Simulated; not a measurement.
# The substitutional impurity In_Al in AlN (P6_3mc) at charge −1, part 2 of 2

One charge state (−1) of a substitutional impurity in AlN (P6_3mc), run in a cell of 72 host atoms with 1 Al taken out and 1 In put in.

Plane-wave PAW DFT, r2SCAN; relaxation and single points of a defect supercell at fixed charge in a uniform background.

So far: The structure; Relaxing the atoms, r2SCAN.

### 2. Relaxing the atoms, r2SCAN (continued)

Level of this step: plane-wave PAW DFT, r2SCAN; relaxation of all atoms of a defect supercell at fixed charge in a uniform background; PAW set soft_1.

Step by step:

| step | energy less that of the first step (eV) | largest force component (eV/Å) |
| --- | --- | --- |
| 1 | 0.0000 | 6.3713 |
| 2 | -3.2611 | 2.2457 |
| 3 | -4.4806 | 0.9406 |
| 4 | -4.5953 | 0.2922 |
| 5 | -4.5896 | 0.6953 |
| 6 | -4.6413 | 0.1199 |
| 7 | -4.6489 | 0.2368 |
| 8 | -4.6603 | 0.1389 |
| 9 | -4.6748 | 0.1310 |
| 10 | -4.6804 | 0.0779 |
| 11 | -4.6874 | 0.0927 |
| 12 | -4.6913 | 0.0911 |
| 13 | -4.6939 | 0.0290 |
| 14 | -4.6944 | 0.0210 |
| 15 | -4.6945 | 0.0059 |

Relaxation step 5 was tried and not accepted.

The atoms that moved most (Å, from the sites as typed, ahead of the random displacement, the mean shift of all atoms taken out):

| atom | dx | dy | dz | length |
| --- | --- | --- | --- | --- |
| N40 | 0.041 | -0.026 | 0.367 | 0.370 |
| N43 | 0.046 | 0.267 | -0.171 | 0.321 |
| N11 | -0.207 | -0.172 | -0.170 | 0.318 |
| In34 | -0.139 | 0.081 | 0.059 | 0.172 |
| Al41 | 0.011 | 0.038 | -0.090 | 0.098 |
| Al9 | -0.027 | -0.028 | -0.089 | 0.097 |
| Al37 | 0.044 | -0.026 | 0.081 | 0.096 |
| N35 | 0.076 | -0.044 | -0.039 | 0.096 |

The largest force component ends at 0.0059 eV/Å, within the tolerance of 0.02 eV/Å. The energy fell by 4.69 eV, counted from the randomly displaced start.

Neighbours of In34 at the end:

| atom | distance (Å) |
| --- | --- |
| N11 | 2.150 |
| N43 | 2.150 |
| N35 | 2.155 |
| N40 | 2.217 |
| Al42 | 2.929 |
| Al10 | 2.930 |
| Al45 | 3.028 |
| Al13 | 3.031 |

### 3. Single point on the relaxed structure

Defect states can disperse in a cell of this size, so the energy is taken again at a 2×2×2 shifted mesh, on the relaxed structure. This run also reports how far each state near the gap is spread, and the spin density at the nuclei.

The sampling is now a 2×2×2 shifted mesh.

Input file qm1_M1.point/input.yaml:

```yaml
crystal:
  checkpoint: "../qm1_M1.relax.run"
  host: checkpoint
total_charge: -1
basis:
  ecutwfc: 500
  xc_grid: 2
hamiltonian:
  xc: r2scan
  pseudopotentials: { kind: paw, paw: { folder: soft_1 } }
kpoints:
  mp_grid: { grid: [2, 2, 2], shift: [0.5, 0.5, 0.5] }
magnetization:
  spin_polarized: true
  initial_magnetization: 1
  spin_locking: { lock_magnetization: hard }
scf:
  occupations: { method: fermi_dirac, width: 0.01 }
  max_iter: 60
output:
  forces: true
  eigenvalues: true
  charged_corrections:
    epsilon: [4.49, 4.49, 4.72]
    static_epsilon: [8.15, 8.15, 9.65]
    defect_position: [0.444444, 0.555556, 0.499602]
  eigenstates: { localisation: true }
  populations: true
  efg: {}
  band_densities: [{ bands: [v1, v1] }, { bands: [c1, c1] }]
  write_density: true
  write_potential: true
  volumetric_format: npy
  elf: true
checkpoint:
  read: "../qm1_M1.relax.run"
  write: "../qm1_M1.point.run"
  compress: false
  write_wavefunctions: false
  write_every: 100000
```

Launch:

```sh
> dft run input.yaml --threads 4 --pin off --max-ram 7536MiB --backend cpu --events-out ev --progress --plain --runs-dir out
```

Numbers of over 12 decimals in the logs are rounded to 6 here.

The program printed:

```text
[...]
crystal.checkpoint: the structure is that of <dir>, a `relax` run, at its step 15: its result, under r2scan at a charge of -1 e; 72 atoms read, 0 with a starting moment; crystal.structure_sha256 for this input is
In: output.efg is read without spin–orbit coupling, which moves field gradients at and beside such atoms by some per cent and up to a factor of two; PAW files take it under magnetization.noncollinear and magnetization.spin_orbit
[...]
Crystal: 72 atoms, lattice volume = 748.907 Å³
Basis set: ecut = 500 eV, 18913 PW (Γ), exchange–correlation on 144×144×150 points (8 copies of the dense FFT grid, shifted against one another)
Bands: 222, of which v1, the nominal top of the filled ones, is band 150 counted from 1 (149 counted from 0)
Symmetry: 1 space group operations
[...]
k-points: 4 of 8 (time reversal used)
[...]
Stability of the state it starts from, as read at its close in the collinear treatment: not read, because the mixer in use, unlike msr1, does not test its closes by its own steps (another_mixer); its run was given moments
Starting moments: Σ|m| = 1 μB on 72 of 72 sites; this step starts from the density that it was given
[...]
SCF iter  10: F=-38480.995668 eV  HF=-38480.995668 eV  |F-HF|=1.07e-9  |Δ(HF+E_count)|=  8.51e-10  Δρ=4.67e-7 (↑4.53e-7 ↓4.67e-7)  dr2=4.29e-9  dr2_τ=4.65e-11  dr2_m=1.90e-10  M=1.000 μB ∫|m|=1.132 μB  ethr=6.75e-12  ⟨swp⟩=6.5  Hψ=7095  notcnv=0
SCF 1 converged in 10 iterations: F = -38480.995668 eV  dr2 = 4.29e-9
[...]
this state was not tested for a lower state beside it, because the mixer in use, unlike msr1, does not test its closes by its own steps (another_mixer; see scf.mixing.algorithm and scf.lower_state_search)
SCF converged after 10 iterations
Magnetization: 1.0000 μB (150.0000 up, 149.0000 down)
Absolute magnetization: 1.1414 μB (∫|ρ↑−ρ↓|, with the PAW one-centre terms)
[...]
Per-site moments (μB) at R_I (Å): [(7.548502893679174e-5, 0.774439), (0.000465399, 0.751028), (0.0011871, 0.777118), [... 69 left out ...]
Free energy (F): -38480.995668 eV
[...]
Internal energy: -38480.995668 eV  (E = F + TS)
E sigma→0 (E₀):  -38480.995668 eV
Fermi energy:    11.880669 (↑ 12.100982, ↓ 9.796633) eV
[...]
--- Forces (eV/Å), atoms counted from 1 ---
  atom   1  Al     0.02084196    -0.01691627    -0.02402740
  atom   2  Al    -0.03559081     0.00846210    -0.01989090
  [... 7 atoms left out ...]
  atom  10  Al    -0.05933512    -0.01881923    -0.04423786
  atom  11  N      0.02734566     0.06659446     0.05140526
  [... 21 atoms left out ...]
  atom  33  Al     0.03112942    -0.02096960    -0.01806447
  atom  34  In     0.04727615    -0.03133564    -0.00367845
  atom  35  N      0.05359383    -0.03233702     0.01571895
  atom  36  N     -0.05333811     0.03069190     0.02790198
  [... 3 atoms left out ...]
  atom  40  N     -0.06110939     0.04925843     0.01739371
  [... 1 atom left out ...]
  atom  42  Al    -0.01052832     0.05698767    -0.04081513
  atom  43  N     -0.04259860    -0.05334497     0.05310953
  [... 14 atoms left out ...]
  atom  58  Al    -0.02645316     0.01341126    -0.02070370
  [... 14 atoms left out ...]
  max |Σ_I F_I| component: 9.74e-3 eV/Å
--- PAW observables at the nuclei: V_zz in 10²¹ V/m², potentials from the cell's mean, atoms counted from 1 ---
  [... 18 lines on atoms farther from the defect left out ...]
  atom  10  Al V_zz =    -1.294575   η = 0.3632   by run symmetry: allowed
            electrostatic potential = -1231.257048 V   contact ρ = 10108.007715 e/Å³   contact ρ_s (e/Å³): all electrons -0.018993, valence -0.016765
  atom  11  N  V_zz =    +1.001229   η = 0.5179   by run symmetry: allowed
[...]
atom  33  Al V_zz =    -0.421323   η = 0.7665   by run symmetry: allowed
[...]
atom  34  In V_zz =    +5.783321   η = 0.8527   by run symmetry: allowed
[...]
atom  35  N  V_zz =    +1.596491   η = 0.1302   by run symmetry: allowed
[...]
atom  36  N  V_zz =    +0.201442   η = 0.9574   by run symmetry: allowed
[...]
atom  40  N  V_zz =    +0.868029   η = 0.5531   by run symmetry: allowed
[...]
atom  42  Al V_zz =    -1.293036   η = 0.3626   by run symmetry: allowed
[...]
atom  43  N  V_zz =    +0.999152   η = 0.5183   by run symmetry: allowed
[...]
atom  58  Al V_zz =    +0.968127   η = 0.3890   by run symmetry: allowed
[...]
F Makov-Payne    = n/a  (the rows are of the electrons' constant alone; dft place-levels tells what screens the charge)
[...]
--- Band table (eV; the first three rows and the last of 8) ---
[...]
[... further k-points left out ...]
--- Löwdin populations: 72 sites ---
  site symbol       q [e]    m [muB]
     0     Al      1.8690     0.0004
     1     Al      1.8762     0.0024
  [... 7 atoms left out ...]
     9     Al      1.9245     0.0622
    10      N      6.0651     0.1254
  [... 21 atoms left out ...]
    32     Al      1.8731     0.0028
    33     In     12.2159     0.2383
    34      N      6.0432    -0.0051
    35      N      6.0664    -0.0016
  [... 3 atoms left out ...]
    39      N      6.0641     0.1275
  [... 1 atom left out ...]
    41     Al      1.9249     0.0626
    42      N      6.0652     0.1268
  [... 14 atoms left out ...]
    57     Al      1.8769     0.0031
  [... 14 atoms left out ...]
  spilling = 0.008365 (of n_electrons = 299.000000)
--- Band densities, each state counted as filled ---
  window                                       electrons  max residual (eV)  cut levels
  bands: [v1, v1]                    1.000000 + 1.000000             2.1e-4           0
  bands: [c1, c1]                    1.000000 + 1.000000             1.4e-4           0
```

Run time: 2.9 min. Hardware: 4 threads of Arm Neoverse V2, shared host; peak memory 4.7 GiB; 11 min of CPU time.

Under r2SCAN at a 2×2×2 shifted mesh the largest force component on this structure is 0.07 eV/Å.

States next to the filling edge at the first k-point, on the run's own zero (eigenstates.tsv). The participation number counts the atoms that a state is spread over, of 72; bands count from 0.

| spin | band | energy (eV) | occupation | participation | largest share on | share |
| --- | --- | --- | --- | --- | --- | --- |
| down | 143 | 6.724 | 1.00 | 29.7 | N36 | 0.11 |
| down | 144 | 6.752 | 1.00 | 35.6 | N43 | 0.08 |
| down | 145 | 6.781 | 1.00 | 36.2 | N11 | 0.06 |
| down | 146 | 6.911 | 1.00 | 25.4 | N11 | 0.12 |
| down | 147 | 7.151 | 1.00 | 10.6 | N35 | 0.23 |
| down | 148 | 7.189 | 1.00 | 12.2 | N40 | 0.23 |
| down | 149 | 12.488 | 0.00 | 12.7 | In34 | 0.21 |
| down | 150 | 13.018 | 0.00 | 60.1 | In34 | 0.04 |
| down | 151 | 13.137 | 0.00 | 63.5 | Al29 | 0.03 |
| down | 152 | 13.270 | 0.00 | 63.1 | Al1 | 0.03 |
| down | 153 | 13.357 | 0.00 | 60.8 | In34 | 0.05 |
| up | 144 | 6.705 | 1.00 | 27.8 | N43 | 0.10 |
| up | 145 | 6.757 | 1.00 | 39.6 | N59 | 0.04 |
| up | 146 | 6.848 | 1.00 | 36.3 | N11 | 0.07 |
| up | 147 | 7.059 | 1.00 | 14.7 | N43 | 0.15 |
| up | 148 | 7.072 | 1.00 | 16.5 | N40 | 0.16 |
| up | 149 | 11.512 | 1.00 | 10.1 | In34 | 0.22 |
| up | 150 | 12.938 | 0.00 | 51.0 | In34 | 0.06 |
| up | 151 | 13.031 | 0.00 | 37.8 | In34 | 0.10 |
| up | 152 | 13.190 | 0.00 | 64.6 | In34 | 0.03 |
| up | 153 | 13.261 | 0.00 | 61.1 | In34 | 0.04 |
| up | 154 | 13.365 | 0.00 | 64.5 | Al22 | 0.03 |

Under r2SCAN at the first k-point of a 2×2×2 shifted mesh, the highest filled state is spin up, spread over 10 of 72 atoms, and the lowest empty one, 0.98 eV above it, is spin down, spread over 13 of 72 atoms.

Valence electrons by atom (Löwdin), nearest atoms first, with the excess over far atoms of the same element, which can also hold differences between inequivalent host sites (the log counts sites from 0):

| atom | distance from the centre (Å) | electrons | excess |
| --- | --- | --- | --- |
| In34 | 0.17 | 12.216 | - |
| N35 | 1.99 | 6.043 | -0.035 |
| N43 | 2.20 | 6.065 | -0.013 |
| N11 | 2.20 | 6.065 | -0.013 |
| N40 | 2.26 | 6.064 | -0.014 |
| Al42 | 3.07 | 1.925 | 0.054 |
| Al10 | 3.07 | 1.924 | 0.054 |
| Al33 | 3.08 | 1.873 | 0.002 |

The largest moments in the atoms' spheres: N40 0.10, N43 0.10, N11 0.10, In34 0.05, N19 0.02, N48 0.02 μB.

Isotropic hyperfine couplings from the contact spin densities (Fermi contact term with core polarisation, no dipolar part), the largest:

| atom | isotope | distance from the centre (Å) | contact spin density (e/Å³) | A (MHz) |
| --- | --- | --- | --- | --- |
| In34 | 115In | 0.17 | 23.5 | 3432.5 |
| N40 | 14N | 2.26 | 1.37 | 65.8 |
| N43 | 14N | 2.20 | 1.22 | 58.2 |
| N11 | 14N | 2.20 | 1.20 | 57.6 |
| Al29 | 27Al | 5.36 | 0.148 | 25.5 |
| Al61 | 27Al | 5.36 | 0.147 | 25.3 |
| N19 | 14N | 3.66 | 0.344 | 16.5 |
| N48 | 14N | 3.66 | 0.328 | 15.7 |
| N16 | 14N | 3.66 | 0.323 | 15.5 |
| Al18 | 27Al | 5.38 | 0.0752 | 13.0 |

Spin density in the ac plane at fractional y = 0.556, through the centre, with atoms of Al and N and In within 0.45 Å of it.

Ten even steps from '_' (-0.01 e/Å³) to '@' (0.20 e/Å³), each cell a mean:
```
____________________________________________________
____________________________________________________
____________________________________________________
______________________......________________________
______________________..::....______________________
______________________::::..________________________
________..__________--@@++..________________________
______::..__________--@@##::________________________
____....____......____....__________________________
__________..::::--::..______________________________
__________..::----::..______________________________
__________....::::..________________________________
________________....________________________________
____________________....____________________________
____________________________________________________
____________________________________________________
____________________________________________________
____________________________________________________
____________________________________________________
____________________________________________________
____________________________________________________
____________________________________________________
____________________________________________________
____________________________________________________
```
Columns run along a (9.3 Å), rows up along c (10.0 Å). Atoms in or near the plane, at fractional coordinates: Al at (0.12, 0.50), N at (0.11, 0.19), Al at (0.11, 0.00), N at (0.11, 0.69), In at (0.43, 0.51), N at (0.44, 0.19), Al at (0.44, 0.99), N at (0.45, 0.73), Al at (0.78, 0.50), N at (0.78, 0.19), Al at (0.78, 0.00), N at (0.78, 0.69).

Valence density in the ac plane at fractional y = 0.556, through the centre, with atoms of Al and N and In within 0.45 Å of it. It is the smooth field of the valence electrons, not physical close to the nuclei.

Ten steps, logarithmic in the rise over the least value, from '0' (0.05 × 1e0 e/Å³) to '9' (9.57 × 1e0 e/Å³), each cell a mean:
```
31001333321001333321012333
32111233321012233321012333
21101122211111122211011222
11001111112222111110001111
12222111124544211112221111
24554321246776421235543211
36776421246776421357775312
36776421235665311357775312
24665311123443100246664211
13443211134542100123432100
11111111257875211111111111
21000122369996322210001222
32001222368985333321012333
32111222235653233321012333
21111222212211122211011222
11000111110000111110001111
12222111112221111112221111
24554211134554211234553211
36776421246775321357775312
46776421246776321357775312
35665311135665211245664211
13443210123443100123432100
11221111111221111111111111
21000222220001222210001222
```
Columns run along a (9.3 Å), rows up along c (10.0 Å). Atoms in or near the plane, at fractional coordinates: Al at (0.12, 0.50), N at (0.11, 0.19), Al at (0.11, 0.00), N at (0.11, 0.69), In at (0.43, 0.51), N at (0.44, 0.19), Al at (0.44, 0.99), N at (0.45, 0.73), Al at (0.78, 0.50), N at (0.78, 0.19), Al at (0.78, 0.00), N at (0.78, 0.69).

Electrostatic potential energy in the ac plane at fractional y = 0.556, through the centre, with atoms of Al and N and In within 0.45 Å of it. With pseudopotentials it is smooth inside the atoms' cores, unlike the true potential.

Ten even steps from '_' (-34 eV) to '@' (11 eV), each cell a mean:
```
##**%%@@####@@@@@@####@@@@**##@@@@%%**##@@##**%%@@@@
%%##******%%@@@@@@%%********%%@@@@@@%%******##@@@@@@
@@@@%%%%@@@@@@@@@@@@%%%%%%@@@@@@@@@@@@%%%%%%@@@@@@@@
@@@@@@@@@@@@@@@@@@@@@@@@@@@@@@@@@@@@@@@@@@@@@@@@@@@@
@@@@@@@@@@@@%%%%%%@@@@##%%@@@@%%%%%%@@@@@@@@@@%%%%%%
%%%%##**%%%%######%%++....++%%####%%@@%%**%%@@%%####
%%++..__--%%%%##%%%%--____==%%%%%%%%##::__::##%%####
@@++____::%%@@@@@@@@##----##@@@@@@@@##..__..##@@%%@@
@@%%++==##@@@@@@@@@@@@%%%%@@@@@@@@@@@@++--++@@@@@@@@
@@%%####%%@@@@@@@@%%**++**%%@@@@@@@@@@######@@@@@@@@
%%****##**##@@@@%%==::..::==%%@@@@%%##**##**##%%@@@@
##**@@@@%%**%%@@##::......--##@@@@%%**%%@@%%**%%@@@@
%%**%%@@##**@@@@##--......==%%@@@@%%**%%@@%%**%%@@@@
@@##******%%@@@@@@##==--==##@@@@@@@@%%******%%@@@@@@
@@@@%%%%@@@@@@@@@@@@%%%%%%@@@@@@@@@@@@%%%%%%@@@@@@@@
@@@@@@@@@@@@@@@@@@@@@@@@@@@@@@@@@@@@@@@@@@@@@@@@@@@@
@@@@@@@@@@@@%%%%%%@@@@@@@@@@@@%%%%%%@@@@@@@@@@%%%%%%
%%@@####%%@@####%%@@%%####@@%%####%%@@%%**##@@%%**##
%%++....==%%%%##%%%%==__..**%%####%%##::__::##%%####
@@==____::%%@@%%@@%%::____++@@@@%%@@##..__..##@@@@@@
@@##----**@@@@@@@@@@**--==%%@@@@@@@@@@**--++@@@@@@@@
@@%%####%%@@@@@@@@@@%%####%%@@@@@@@@%%##**##%%@@@@@@
%%**####**##@@@@@@%%********%%@@@@@@##**##****%%@@@@
##**@@@@##**@@@@@@**##@@@@**##@@@@%%**%%@@@@**%%@@@@
```
Columns run along a (9.3 Å; values clipped at the 3rd and 97th percentile), rows up along c (10.0 Å). Atoms in or near the plane, at fractional coordinates: Al at (0.12, 0.50), N at (0.11, 0.19), Al at (0.11, 0.00), N at (0.11, 0.69), In at (0.43, 0.51), N at (0.44, 0.19), Al at (0.44, 0.99), N at (0.45, 0.73), Al at (0.78, 0.50), N at (0.78, 0.19), Al at (0.78, 0.00), N at (0.78, 0.69).

From the caveats of place-levels on the r2SCAN run of this state at a 2×2×2 shifted mesh, each cut to its opening words:

- charge −1 (1 μB): its displacements don't fall off away from the defect: farther atoms stand 0.021 Å off the host's places
- charge −1 (1 μB): flagged: stability check not made

### 4. Results

| Quantity | Value |
| --- | --- |
| charge | −1 |
| total moment | 1.00 μB, locked in the input |
| energy gained in the first finished relaxation of this state as set up | 4.69 eV, from the randomly displaced start |
| largest displacement from the ideal sites | 0.37 Å |
| neighbours of In34 | N 2.15, N 2.15, N 2.15, N 2.22, Al 2.93, Al 2.93 Å |
| move of In34 off its site | 0.17 Å |
| highest filled state at the first k-point | spin up, spread over 10 of 72 atoms |
| lowest empty state at the first k-point | 0.98 eV above it, spin down, spread over 13 of 72 atoms |
| largest contact hyperfine coupling | 3432 MHz (115In, In34) |

At charge −1 the cell relaxes by 4.69 eV from its start (a figure that depends in part on that start) in its first finished relaxation; after the last one (r2SCAN) atoms stand up to 0.37 Å from the ideal sites; at the first k-point the highest filled state is spread over 10 of 72 atoms and the lowest empty one lies 0.98 eV above it. place-levels (r2SCAN) holds charge −1 at 1 μB, and puts (0/−1) at 5.26 eV above the valence top, with a gap of 4.88 eV. The energy fell by 4.695 eV from the randomly displaced start; against the sites as typed, N40 ends farthest off, by 0.37 Å, once the mean shift is taken out. Against a neutral run at the same places, place-levels reads the difference in charge as narrow (1.11 Å where it is widest against the cell, wide from 1.40 Å); the carrier so read can be that of either run. Keep in mind: r2SCAN makes the gap too small and tends to spread out bound carriers; spin–orbit coupling, which can matter with heavy atoms, is left out.

[Logs are printed without paths, hosts, clocks, repeated set-up lines and the standing remarks that a program may print on its own settings, such as how far it seeks lower states.]

[Hosts, paths, dates, database ids (printed as entryN), source tags and the programs' standing remarks are cut or masked in the printed files.]

[A defect's name tells the site on which it was built; relaxed atoms can leave that site.]

[For some hosts the program warned that the k-mesh of the response run may be too coarse for force constants and the static dielectric constant; such warnings are not shown here.]
